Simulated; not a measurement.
**SnO2 (P4_2/mnm): H_O, q = +1**

Wanted: the geometry of H_O at charge +1 in SnO2 (P4_2/mnm), and the states that it brings. We take a cell of 72 host atoms with 1 O taken out and 1 H put in.

Main program and level: unnamed code; plane-wave PAW DFT, PBEsol and r2SCAN; relaxation and single points of a defect supercell at fixed charge in a uniform background.

## Step 1: The structure

The cell holds 72 atoms: 24 Sn, 47 O and 1 H. Its edges and angles: a = 9.537 Å, b = 9.538 Å, c = 9.634 Å, α = 90.0°, β = 90.0°, γ = 90.0°. It derives from SnO2 (space group P4_2/mnm). Nearest the centre at fractional (0.403, 0.597, 0.500): H28 at 0.00 Å, Sn25 at 2.07 Å, Sn68 at 2.07 Å, Sn62 at 2.07 Å, O47 at 2.61 Å, O69 at 2.92 Å, O63 at 2.92 Å, O33 at 2.92 Å. The cell carries charge +1.

Coordinates:

```xyz
72
Lattice="9.5366 0.0000 0.0000 0.0000 9.5379 0.0000 0.0000 0.0000 9.6341" Properties=species:S:1:pos:R:3 pbc="T T T"
Sn    2.3841    2.3845    1.6057
Sn    0.0000    0.0000    0.0000
O     1.4603    1.4609    0.0000
O     3.8444    0.9235    1.6057
O     0.9239    3.8454    1.6057
O     3.3080    3.3080    0.0000
Sn    2.3841    2.3845    4.8171
Sn    0.0000    0.0000    3.2114
O     1.4603    1.4609    3.2114
O     3.8444    0.9235    4.8171
O     0.9239    3.8454    4.8171
O     3.3080    3.3080    3.2114
Sn    2.3841    2.3845    8.0284
Sn    0.0000    0.0000    6.4228
O     1.4603    1.4609    6.4228
O     3.8444    0.9235    8.0284
O     0.9239    3.8454    8.0284
O     3.3080    3.3080    6.4228
Sn    2.3841    7.1534    1.6057
Sn    0.0000    4.7689    0.0000
O     1.4603    6.2299    0.0000
O     3.8444    5.6925    1.6057
O     0.9239    8.6143    1.6057
O     3.3080    8.0770    0.0000
Sn    2.3841    7.1534    4.8171
Sn    0.0000    4.7689    3.2114
O     1.4603    6.2299    3.2114
H     3.8444    5.6925    4.8171
O     0.9239    8.6143    4.8171
O     3.3080    8.0770    3.2114
Sn    2.3841    7.1534    8.0284
Sn    0.0000    4.7689    6.4228
O     1.4603    6.2299    6.4228
O     3.8444    5.6925    8.0284
O     0.9239    8.6143    8.0284
O     3.3080    8.0770    6.4228
Sn    7.1524    2.3845    1.6057
Sn    4.7683    0.0000    0.0000
O     6.2286    1.4609    0.0000
O     8.6127    0.9235    1.6057
O     5.6921    3.8454    1.6057
O     8.0763    3.3080    0.0000
Sn    7.1524    2.3845    4.8171
Sn    4.7683    0.0000    3.2114
O     6.2286    1.4609    3.2114
O     8.6127    0.9235    4.8171
O     5.6921    3.8454    4.8171
O     8.0763    3.3080    3.2114
Sn    7.1524    2.3845    8.0284
Sn    4.7683    0.0000    6.4228
O     6.2286    1.4609    6.4228
O     8.6127    0.9235    8.0284
O     5.6921    3.8454    8.0284
O     8.0763    3.3080    6.4228
Sn    7.1524    7.1534    1.6057
Sn    4.7683    4.7689    0.0000
O     6.2286    6.2299    0.0000
O     8.6127    5.6925    1.6057
O     5.6921    8.6143    1.6057
O     8.0763    8.0770    0.0000
Sn    7.1524    7.1534    4.8171
Sn    4.7683    4.7689    3.2114
O     6.2286    6.2299    3.2114
O     8.6127    5.6925    4.8171
O     5.6921    8.6143    4.8171
O     8.0763    8.0770    3.2114
Sn    7.1524    7.1534    8.0284
Sn    4.7683    4.7689    6.4228
O     6.2286    6.2299    6.4228
O     8.6127    5.6925    8.0284
O     5.6921    8.6143    8.0284
O     8.0763    8.0770    6.4228
```

Screening for the image-charge correction: ε∞ = (4.60, 4.60, 4.91), ε0 = (13.48, 13.48, 10.41), from a response run on this crystal (DFPT, PBEsol) at that run's own cell.

The cell's shortest repeat is 9.5 Å.

## Step 2: Relaxing the atoms, PBEsol

Random displacements of about 0.05 Å break the site symmetry at the start, so that the relaxation can reach a distorted minimum if there is one. Forces are taken at one point at (¼, ¼, ¼). The cell holds 1 electron fewer than the neutral one, with a uniform background that keeps it neutral on the whole.

qp1.relax/input.yaml

```yaml
crystal:
  lattice:
    - [4.76829321, 0.0, 0.0]
    - [0.0, 4.76893569, 0.0]
    - [0.0, 0.0, 3.21137958]
  atoms:
    - { symbol: Sn, position: [0.5, 0.5, 0.5] }
    - { symbol: Sn, position: [0.0, 0.0, 0.0] }
    - { symbol: O, position: [0.3062512, 0.30634092, 0.0] }
    - { symbol: O, position: [0.8062512, 0.19365908, 0.5] }
    - { symbol: O, position: [0.1937488, 0.80634092, 0.5] }
    - { symbol: O, position: [0.6937488, 0.69365908, 0.0] }
  supercell: [2, 2, 3]
  defects: [{ substitution: { at: 27, symbol: H } }]
total_charge: 1
basis:
  ecutwfc: 420
  xc_grid: 2
hamiltonian:
  xc: pbesol
  pseudopotentials: { kind: paw, paw: { folder: soft_1 }, xc_functional: pbe }
kpoints:
  mp_grid: { grid: [1, 1, 1], shift: [0.25, 0.25, 0.25] }
scf:
  occupations: { method: fixed }
  max_iter: 60
output:
  forces: true
  charged_corrections: { epsilon: [4.6, 4.6, 4.91], static_epsilon: [13.48, 13.48, 10.41] }
relax:
  f_tol: 0.02
  max_steps: 80
  random_displacement: { amplitude: 0.05, seed: 1099 }
checkpoint:
  write: "../qp1.relax.run"
  compress: false
  write_wavefunctions: true
  write_every: 100000
```

On the command line:

```sh
> dft run input.yaml --threads 4 --pin off --max-ram 15073MiB --backend cpu --events-out ev --progress --plain --runs-dir out
```

Numbers of over 12 decimals in the logs are rounded to 6 here.

The program printed:

```text
[... repeated set-up lines and file paths are left out, and long positions are rounded to six places ...]
Engine: dft, aarch64-unknown-linux-gnu
Pseudopotentials: kind: paw
Pseudopotential: Sn, paw, valence charge 14, recommended cutoff 420 eV (normal), soft_1/Sn.paw
Pseudopotential: O, paw, valence charge 6, recommended cutoff 420 eV (normal), soft_1/O.paw
Pseudopotential: H, paw, valence charge 1, recommended cutoff 420 eV (normal), soft_1/H.paw
Functional definition: PBEsol
  exchange = pbesol_x
  correlation = pbesol_c
Crystal: 72 atoms, lattice volume = 876.309 Å³
Basis set: ecut = 420 eV, 17113 PW (Γ), exchange–correlation on 128×128×144 points (8 copies of the dense FFT grid, shifted against one another)
Bands: 381, of which v1, the nominal top of the filled ones, is band 309 counted from 1 (308 counted from 0)
Symmetry: 1 space group operations
k-points: 1
Non-local potential: Sn, projectors of the file, l = 0: 2, l = 1: 2, l = 2: 2, l = 3: 1
Non-local potential: O, projectors of the file, l = 0: 2, l = 1: 2, l = 2: 1
Non-local potential: H, projectors of the file, l = 0: 2, l = 1: 1
PAW form: soft (Blöchl's): semilocal exchange-correlation on the pseudo side does not see the compensation charge
PAW frozen core: Sn, regenerated for the run's functional, and the local potential with it (the file was generated under x = pbe(κ = 0.804, μ = 0.219515), c = pbe(β = 0.066725))
PAW frozen core: O, regenerated for the run's functional, and the local potential with it (the file was generated under x = pbe(κ = 0.804, μ = 0.219515), c = pbe(β = 0.066725))
PAW one-centre angular grid: Sn, 590 points (default); XC on 64 Gauss nodes
PAW one-centre angular grid: O, 110 points (default); XC on 64 Gauss nodes
PAW one-centre angular grid: H, 110 points (default); XC on 64 Gauss nodes
Initial density: superposition of atomic densities (chi_scale 0.1, normalization cell, long waves kept (reshape's long-wave potential 0.31 eV rms))
Initial wavefunctions: pseudopotential atomic-orbital guess
Functional: x = pbesol(κ = 0.804, μ = 0.123457), c = pbesol(β = 0.046)
SCF iter   1: F=—  HF=-169189.332989 eV  |F-HF|=—  |Δ(HF+E_count)|=         —  Δρ=7.08e-2  dr2=3.25e1  ethr=3.10e-3  ⟨swp⟩=4.0  Hψ=1219  notcnv=0  defer=69
preconditioner: auto → Resta (q_TF=auto, 2.574 Å⁻¹)  ε∞=3.5  [insulator: Δε(μ)=2.318 eV  Ē_g=19.776 eV  n_scr=250 (ndim 8)  ℏωp=31.2 eV  f_vac=0.000  ε∞_Penn≈3.5]
SCF iter   2: F=—  HF=-169182.508450 eV  |F-HF|=—  |Δ(HF+E_count)|=    6.82e0  Δρ=3.54e-2  dr2=6.05e0  ethr=3.10e-3  ⟨swp⟩=3.0  Hψ=724  notcnv=0  defer=69
SCF iter   3: F=—  HF=-169181.506380 eV  |F-HF|=—  |Δ(HF+E_count)|=    1.00e0  Δρ=1.06e-2  dr2=9.62e-1  ethr=9.80e-4  ⟨swp⟩=3.0  Hψ=625  notcnv=0  defer=69
SCF iter   4: F=—  HF=-169181.389950 eV  |F-HF|=—  |Δ(HF+E_count)|=   1.16e-1  Δρ=2.50e-3  dr2=4.13e-2  ethr=1.56e-4  ⟨swp⟩=3.0  Hψ=499  notcnv=0  defer=70
SCF iter   5: F=—  HF=-169181.411364 eV  |F-HF|=—  |Δ(HF+E_count)|=   2.14e-2  Δρ=1.28e-3  dr2=1.17e-2  ethr=6.68e-6  ⟨swp⟩=2.0  Hψ=500  notcnv=0  defer=70
SCF iter   6: F=—  HF=-169181.412532 eV  |F-HF|=—  |Δ(HF+E_count)|=   1.17e-3  Δρ=6.14e-4  dr2=2.71e-3  ethr=1.89e-6  ⟨swp⟩=2.0  Hψ=505  notcnv=0  defer=70
SCF iter   7: F=—  HF=-169181.413925 eV  |F-HF|=—  |Δ(HF+E_count)|=   1.39e-3  Δρ=1.89e-4  dr2=2.82e-4  ethr=4.39e-7  ⟨swp⟩=2.0  Hψ=500  notcnv=0  defer=65
SCF iter   8: F=—  HF=-169181.414005 eV  |F-HF|=—  |Δ(HF+E_count)|=   7.91e-5  Δρ=8.92e-5  dr2=6.21e-5  ethr=4.57e-8  ⟨swp⟩=2.0  Hψ=503  notcnv=0  defer=70
SCF iter   9: F=-169181.414006 eV  HF=-169181.414004 eV  |F-HF|=1.35e-6  |Δ(HF+E_count)|=   2.86e-7  Δρ=1.67e-5  dr2=2.39e-6  ethr=1.62e-9  ⟨swp⟩=3.0  Hψ=1272  notcnv=0
SCF 1 converged in 9 iterations: F = -169181.414006 eV  dr2 = 2.39e-6
  greatest PAW one-centre occupation: 0.997 electrons in one spin orbital (limit 2), on the Sn atom at site 12 (counted from 0), in its partial waves of l = 2
relax step   1: F+E_penalty+E_count = -169181.41400559 eV  Δ(F+E_penalty+E_count) = +0.000e0 eV  max|allowed force component| = 1.854e0 eV/Å  Δτ_max = 0.0000 Å  (9 SCF iters, dr2 threshold 1.00e-5 eV, accepted)
[... the SCF cycles and remarks between the steps are left out from here to the last step ...]
relax step   2: F+E_penalty+E_count = -169182.96939225 eV  Δ(F+E_penalty+E_count) = -1.555e0 eV  max|allowed force component| = 1.088e0 eV/Å  Δτ_max = 0.1500 Å  (7 SCF iters, dr2 threshold 1.00e-4 eV, accepted)
relax step   3: F+E_penalty+E_count = -169183.18554055 eV  Δ(F+E_penalty+E_count) = -2.161e-1 eV  max|allowed force component| = 3.617e-1 eV/Å  Δτ_max = 0.1933 Å  (6 SCF iters, dr2 threshold 7.40e-5 eV, accepted)
relax step   4: F+E_penalty+E_count = -169183.24561294 eV  Δ(F+E_penalty+E_count) = -6.007e-2 eV  max|allowed force component| = 1.627e-1 eV/Å  Δτ_max = 0.1260 Å  (6 SCF iters, dr2 threshold 1.45e-5 eV, accepted)
relax step   5: F+E_penalty+E_count = -169183.25697686 eV  Δ(F+E_penalty+E_count) = -1.136e-2 eV  max|allowed force component| = 2.283e-2 eV/Å  Δτ_max = 0.0450 Å  (6 SCF iters, dr2 threshold 2.93e-6 eV, accepted)
SCF iter   1: F=—  HF=-169183.256794 eV  |F-HF|=—  |Δ(HF+E_count)|=         —  Δρ=3.64e-4  dr2=8.71e-4  ethr=1.93e-6  ⟨swp⟩=5.0  Hψ=721  notcnv=0  defer=70
SCF iter   2: F=—  HF=-169183.256589 eV  |F-HF|=—  |Δ(HF+E_count)|=   2.05e-4  Δρ=1.81e-4  dr2=2.03e-4  ethr=1.41e-7  ⟨swp⟩=2.0  Hψ=701  notcnv=0  defer=67
SCF iter   3: F=—  HF=-169183.256549 eV  |F-HF|=—  |Δ(HF+E_count)|=   3.98e-5  Δρ=7.31e-5  dr2=3.84e-5  ethr=3.29e-8  ⟨swp⟩=3.0  Hψ=621  notcnv=0  defer=65
SCF iter   4: F=—  HF=-169183.257450 eV  |F-HF|=—  |Δ(HF+E_count)|=   9.01e-4  Δρ=2.15e-5  dr2=3.69e-6  ethr=6.21e-9  ⟨swp⟩=2.0  Hψ=625  notcnv=0  defer=65
SCF iter   5: F=—  HF=-169183.257450 eV  |F-HF|=—  |Δ(HF+E_count)|=   4.44e-7  Δρ=6.76e-6  dr2=3.69e-7  ethr=5.98e-10  ⟨swp⟩=2.0  Hψ=625  notcnv=0  defer=65
SCF iter   6: F=-169183.257450 eV  HF=-169183.257450 eV  |F-HF|=2.33e-8  |Δ(HF+E_count)|=   3.21e-8  Δρ=3.05e-6  dr2=6.86e-8  ethr=1.62e-11  ⟨swp⟩=5.0  Hψ=1149  notcnv=0
SCF 6 converged in 6 iterations: F = -169183.257450 eV  dr2 = 6.86e-8
relax step   6: F+E_penalty+E_count = -169183.25744979 eV  Δ(F+E_penalty+E_count) = -4.729e-4 eV  max|allowed force component| = 3.554e-3 eV/Å  Δτ_max = 0.0102 Å  (6 SCF iters, accepted)
NSCF: frozen V_eff on 1 k-points
the band table was solved once a step of the walk had ended and its energy, with any forces and stress, was formed, with the checks that follow a solve (1666 applications of the Hamiltonian). They found nothing against the state; [...]
SCF converged after 6 iterations
Free energy (F): -169183.257450 eV
Harris-Foulkes:  -169183.257450 eV  (|F-HF|=2.33e-8)
Internal energy: -169183.257450 eV  (E = F + TS)
E sigma→0 (E₀):  -169183.257450 eV
Fermi energy:    8.870147 eV
--- Per-component energies (eV) ---
  E_band       = -1662.133841
  E_kinetic    = 12008.393528
  E_local      = -38512.671551  (includes V_loc(G=0)·N_el)
  E_nonlocal   = 6015.849781
  E_hartree    = 17472.670081
  E_xc         = -6289.124369
  E_vxc        = -6169.397859  (∫ρ·V_xc dr)
  E_paw        = -110591.946234  (= ΣΔE_a)
  E_vpaw       = -9949.696194  (= ΣTr[D̂ρ^β])
  E_aug_tail   = 0.045045  (compensation charges beyond the density's cutoff)
  E_ewald      = -49294.968412
  E_core_change = 8.494681  (= ΣΔE_core)
  E_smearing   = -0.000000  (= −TS)
  E_closure    = 0.000000  (closes the sum)
  E_deformation_potential = 17.442120  (in the stress; not in F)
  Σ components = -169183.257450   (vs F -169183.257450, Δ=0.00e0)
--- Forces (eV/Å), atoms counted from 1 ---
  atom   1  Sn    -0.00140773    -0.00063689    -0.00071920
  atom   2  Sn     0.00009907    -0.00032636     0.00005754
  [... 15 atoms left out ...]
  atom  18  O      0.00043305     0.00255445    -0.00163280
  [... 6 atoms left out ...]
  atom  25  Sn     0.00314764    -0.00355597     0.00008872
  [... 1 atom left out ...]
  atom  27  O     -0.00153370     0.00092106    -0.00068830
  atom  28  H     -0.00194475     0.00192247     0.00057512
  [... 4 atoms left out ...]
  atom  33  O      0.00022658    -0.00194294     0.00077616
  [... 13 atoms left out ...]
  atom  47  O     -0.00204264     0.00018299    -0.00051384
  [... 14 atoms left out ...]
  atom  62  Sn    -0.00009408    -0.00092210    -0.00199837
  atom  63  O     -0.00258264     0.00103528     0.00140156
  [... 4 atoms left out ...]
  atom  68  Sn     0.00042093     0.00223396     0.00342323
  atom  69  O      0.00100764     0.00076206    -0.00119909
  [... 3 atoms left out ...]
  max |Σ_I F_I| component: 1.32e-4 eV/Å
--- Charged-cell corrections in eV (Makov–Payne, q = +1.000 e, ε = [13.480, 13.480, 10.410]) ---
  F (periodic)     = -169183.257450  (uncorrected; the corrections below are reported, never added to it)
  E_corr1          = +0.171457  (monopole, q²α_M/2ε̄L, of the cell on which ε is isotropic)
  F Makov-Payne    = -169183.085993  (F + E_corr1; no measured alignment; for a localised charge, not one spread in a band: unchecked)
  no potential alignment in this run, which stands beside a crystal: run the host's input off dft write-host-input, and read the two finished runs by dft place-levels (neither reads a slab, a wire or a sheet, whose cell leaves a vacuum)
--- Band table (eV) ---
  k-point 0: bands = ["-11.9750", "-11.8994", "-11.8687", "-11.8335", [... 373 left out ...] "19.6738", "19.7695", "19.8225", "19.8839"]
--- Relaxed structure (6 steps of the walk, 6 accepted, 0 SCFs on fresh bases) ---
  F+E_penalty+E_count = -169183.25744979 eV   max|allowed force component| = 3.554e-3 eV/Å
  atoms:
    - { symbol: Sn, position: [0.249539, 0.249992, 0.165879] }
    - { symbol: Sn, position: [0.002080, -0.002557, -0.000649] }
    [... 15 atoms left out ...]
    - { symbol: O, position: [0.345760, 0.350300, 0.664004] }
    [... 6 atoms left out ...]
    - { symbol: Sn, position: [0.242870, 0.756651, 0.499343] }
    [... 1 atom left out ...]
    - { symbol: O, position: [0.158197, 0.648971, 0.335383] }
    - { symbol: H, position: [0.405033, 0.594472, 0.499259] }
    [... 4 atoms left out ...]
    - { symbol: O, position: [0.158476, 0.648690, 0.663214] }
    [... 13 atoms left out ...]
    - { symbol: O, position: [0.594166, 0.405424, 0.499360] }
    [... 14 atoms left out ...]
    - { symbol: Sn, position: [0.503922, 0.495493, 0.328402] }
    - { symbol: O, position: [0.649243, 0.653757, 0.334688] }
    [... 4 atoms left out ...]
    - { symbol: Sn, position: [0.504093, 0.495526, 0.670349] }
    - { symbol: O, position: [0.649393, 0.653785, 0.664061] }
    [... 3 atoms left out ...]
```

Elapsed: 1.8 min, on 4 threads of Arm Neoverse V1, shared host; peak memory 2.1 GiB.

Relaxation path:

```
step  energy less that of the first step (eV)  largest force component (eV/Å)
   1                                   0.0000                          1.8535
   2                                  -1.5554                          1.0879
   3                                  -1.7715                          0.3617
   4                                  -1.8316                          0.1627
   5                                  -1.8430                          0.0228
   6                                  -1.8434                          0.0036
```

The atoms that moved most (Å, from the sites as typed, ahead of the random displacement, the mean shift of all atoms taken out):

```
atom      dx      dy      dz  length
Sn25  -0.068   0.068   0.000   0.097
 O33   0.051  -0.038  -0.027   0.069
Sn68   0.039  -0.038   0.042   0.068
 O30   0.037  -0.050   0.027   0.068
Sn62   0.037  -0.038  -0.041   0.067
 O27   0.048  -0.035   0.026   0.065
 O36   0.034  -0.047  -0.026   0.064
 O18  -0.011   0.038  -0.019   0.044
```

The largest force component ends at 0.0036 eV/Å, within the tolerance of 0.02 eV/Å. The energy fell by 1.84 eV, counted from the randomly displaced start.

Neighbours of H28 at the end:

```
atom  distance (Å)
Sn62         2.119
Sn68         2.121
Sn25         2.187
 O47         2.550
 O63         2.874
 O18         2.874
 O12         2.876
 O69         2.876
 O30         2.879
 O33         2.879
 O27         2.882
 O36         2.883
```

(Part 1 of 2 ends here.)

[Logs are printed without paths, hosts, clocks, repeated set-up lines and the standing remarks that a program may print on its own settings, such as how far it seeks lower states.]

[Hosts, paths, dates, database ids (printed as entryN), source tags and the programs' standing remarks are cut or masked in the printed files.]

[A defect's name tells the site on which it was built; relaxed atoms can leave that site.]

[For some hosts the program warned that the k-mesh of the response run may be too coarse for force constants and the static dielectric constant; such warnings are not shown here.]
